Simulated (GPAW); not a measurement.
# Quasiparticle gap of Li3As (P6_3/mmc) in GPAW

Aim: the G0W0 gap of Li3As (P6_3/mmc) on LDA, step by step.

Program: GPAW 26.7.0. Level of theory: LDA and many-body steps on it, plane waves. Results are calculated unless marked as measured.

Most raw output is cut from this account.

The database entry behind the starting cell is an old determination (1937), so it need not match the best structure at ambient conditions.

## 1. The starting structure

Symmetry: P6_3/mmc, No. 194, hexagonal system. Conventional cell: a = 4.387 Å, b = 4.387 Å, c = 7.810 Å, α = 90.00°, β = 90.00°, γ = 120.00°. Nearest to Li lie 3 As at 2.53 Å and 6 Li at 2.80 Å. Li has 4 Li at 2.39 to 2.80 Å and 4 As at 2.71 to 2.80 Å nearest. Nearest to As lie 11 Li at 2.53 to 2.80 Å. Farther neighbours are not listed.

The cell and positions come from the Crystallography Open Database and are kept as given unless a step says otherwise.

## 2. Ground state

This step: GPAW 26.7.0; DFT, LDA, plane waves, PAW.

The ground-state density comes first.

File run.py:

```python
import json
import numpy as np
from gpaw.mpi import world
from ase import Atoms
from gpaw import GPAW, PW, FermiDirac

atoms = Atoms(['Li', 'Li', 'Li', 'Li', 'Li', 'Li', 'As', 'As'],
    cell=[[4.3870000000, 0.0000000000, 0.0000000000],
      [-2.1935000000, 3.7992534464, 0.0000000000],
      [0.0000000000, 0.0000000000, 7.8100000000]],
    scaled_positions=[[0.0000000000, 0.0000000000, 0.2500000000],
      [0.0000000000, 0.0000000000, 0.7500000000],
      [0.3333333333, 0.6666666667, 0.5970000000],
      [0.6666666667, 0.3333333333, 0.0970000000],
      [0.3333333333, 0.6666666667, 0.9030000000],
      [0.6666666667, 0.3333333333, 0.4030000000],
      [0.3333333333, 0.6666666667, 0.2500000000],
      [0.6666666667, 0.3333333333, 0.7500000000]],
    pbc=(True, True, True))
calc = GPAW(mode=PW(600),
    xc='LDA',
    kpts={'size': (6, 6, 4), 'gamma': True},
    occupations=FermiDirac(0.001),
    nbands=-10,
    convergence={'density': 1e-6, 'bands': -3},
    maxiter=100,
    txt='gs.txt')
atoms.calc = calc
res = {'energy': atoms.get_potential_energy()}
kpts = calc.get_ibz_k_points()
res['kpts'] = kpts
res['eigenvalues'] = [calc.get_eigenvalues(kpt=k) for k in range(len(kpts))]
res['n_electrons'] = calc.get_number_of_electrons()
calc.write('gs.gpw')

if world.rank == 0:
    with open('result.json', 'w') as f:
        json.dump(res, f, default=lambda x: x.tolist())
```

Command:

```console
$ mpirun -n 4 gpaw python run.py
```

Elapsed: 11 s, on 4 MPI ranks of Arm Neoverse V1, shared host; peak memory 0.79 GiB.

Numbers from this step:

| Property | Result |
| --- | --- |
| total energy | -28.83 eV |
| gap | 0.8110 eV |
| k of the valence top | 0, 0, 0 |
| k of the conduction bottom | 0.3333, 0.3333, 0 |
| least direct gap | 1.736 eV |

The gap is indirect, with the least direct gap 0.92 eV higher.

## 3. Empty states on the mesh, 3×3×2 mesh, 164 bands

The sums over transitions need many empty states on a uniform mesh; this step solves for them.

File run.py:

```python
import json
import numpy as np
from gpaw.mpi import world
from gpaw import GPAW

calc = GPAW('gs.gpw').fixed_density(kpts={'size': (3, 3, 2), 'gamma': True},
    nbands=191,
    convergence={'bands': 164},
    txt='nscf.txt')
calc.write('full.gpw', mode='all')
res = {}
kpts = calc.get_ibz_k_points()
res['kpts'] = kpts
res['eigenvalues'] = [calc.get_eigenvalues(kpt=k) for k in range(len(kpts))]
res['n_electrons'] = calc.get_number_of_electrons()

if world.rank == 0:
    with open('result.json', 'w') as f:
        json.dump(res, f, default=lambda x: x.tolist())
```

Command:

```console
$ mpirun -n 4 gpaw python run.py
```

The job ended after 52 s (4 MPI ranks; peak memory 0.87 GiB; 3.4 min of CPU time).

This step gave:

```yaml
gap: 0.8110 eV
k_of_the_valence_top: 0, 0, 0
k_of_the_conduction_bottom: 0.3333, 0.3333, 0
least_direct_gap: 1.736 eV
k_points_computed: 6
lowest_point_of_the_top_converged_band_above_the_valence_top: 58.3679 eV
```

On this mesh the gap is 0.811 eV.

## 4. Screening and self-energy, 3×3×2 mesh, 154 bands, screening to 65 eV

Now the one-shot GW correction: screening in the RPA, then the self-energy of the levels asked for.

This step: G0W0 on LDA, plane waves, PAW.

File run.py:

```python
import json
import numpy as np
from gpaw.mpi import world
from gpaw.response.g0w0 import G0W0

gw = G0W0('full.gpw',
    filename='gw',
    kpts=[0, 4],
    bands=(6, 10),
    ecut=65,
    nbands=154,
    integrate_gamma='WS',
    ppa=True)
gw.calculate()
res = {mode: {k: v for k, v in r.items() if k != 'sigma_eskwn'}
       for mode, r in gw.all_results.items()}

if world.rank == 0:
    with open('result.json', 'w') as f:
        json.dump(res, f, default=lambda x: x.tolist())
```

Command:

```console
$ mpirun -n 4 gpaw python run.py
```

It took 22 s on 4 MPI ranks; peak memory 1.4 GiB.

Numbers from this step:

| Property | Result |
| --- | --- |
| G0W0 gap on the points computed | 1.332 eV |
| least direct G0W0 gap on the computed points | 2.469 eV |
| Z at the valence top | 0.7696 |
| Z at the conduction bottom | 0.7884 |
| starting gap on the mesh | 0.8110 eV |
| k of the valence top | 0, 0, 0 |
| k of the conduction bottom | 0.3333, 0.3333, 0 |

The gap on the mesh goes from 0.81 eV to 1.33 eV, a correction of +0.52 eV.

Limits: finite bands, cutoff and mesh; no spin-orbit coupling; coarse k mesh. v1 is the top filled band, c1 the lowest empty one. Levels before and after the correction, in eV, zero at the valence-band top of each column:

|  | conduction bottom | valence top |
| --- | --- | --- |
| Kohn-Sham | 0.81 | 0.00 |
| G0W0 | 1.33 | 0.00 |

|  | level | energy (eV) |
| --- | --- | --- |
| Kohn-Sham | Γ v2-v1 | 0.000 |
| Kohn-Sham | Γ c1 | 1.736 |
| Kohn-Sham | Γ c2 | 3.430 |
| Kohn-Sham | (0.333 0.333 0) v2-v1 | -1.337 |
| Kohn-Sham | (0.333 0.333 0) c1 | 0.811 |
| Kohn-Sham | (0.333 0.333 0) c2 | 4.700 |
| G0W0 | Γ v2-v1 | 0.000 |
| G0W0 | Γ c1 | 2.469 |
| G0W0 | Γ c2 | 4.332 |
| G0W0 | (0.333 0.333 0) v2-v1 | -1.490 |
| G0W0 | (0.333 0.333 0) c1 | 1.332 |
| G0W0 | (0.333 0.333 0) c2 | 5.628 |

## 5. Where the time went

Times are wall times on 4 MPI ranks of Arm Neoverse V1, shared host, good to a factor of about two.

| step | time | share | memory (GiB) |
| --- | --- | --- | --- |
| ground state | 11 s | 13 % | 0.79 |
| empty states on the mesh | 52 s | 62 % | 0.87 |
| screening and self-energy | 22 s | 26 % | 1.4 |

## 6. Results

```yaml
lda_gap: 0.81 eV, indirect
g0w0_gap_on_the_mesh: 1.33 eV
gw_settings: 3×3×2 mesh, 154 bands, screening to 65 eV, Godby-Needs plasmon pole
known_limits: not at the basis limit; no spin-orbit coupling; coarse k mesh
```

In words: G0W0 moves the gap on the mesh from 0.81 eV to 1.33 eV (+0.52 eV), with Z of 0.77 and 0.79 at the edges. Only 2 of the mesh's irreducible points were corrected, so a valley elsewhere could overtake. The dearest step here is «empty states on the mesh». Bands and cutoff are finite, so the gap is not at the basis limit. The miss can reach some tenths of an eV and take either sign; the mesh is an error of its own. These stock PAW sets were not made for GW; the filled d or f shell of As lies in the frozen core, which bears on start and correction. In the G0W0 run levels were corrected at 2 k points alone, so a gap called «on the mesh» is the least over those, and an edge elsewhere would be missed. The 3×3×2 mesh is coarse for this cell, which bears on the long-range parts of exchange and screening. The many-body steps are scalar-relativistic: spin-orbit coupling is not in them.

[Paths, hosts, dates, memory and timing lines, banners, echoed tables and standing remarks are left out of the program output.]

[Logs are printed without paths, hosts, clocks, repeated set-up lines and the standing remarks that a program may print on its own settings, such as how far it seeks lower states.]

[Runs of the session that timed out or met a known fault of the program may be left out.]

[Hosts, paths, dates, database ids (printed as entryN), source tags and the programs' standing remarks are cut or masked in the printed files.]
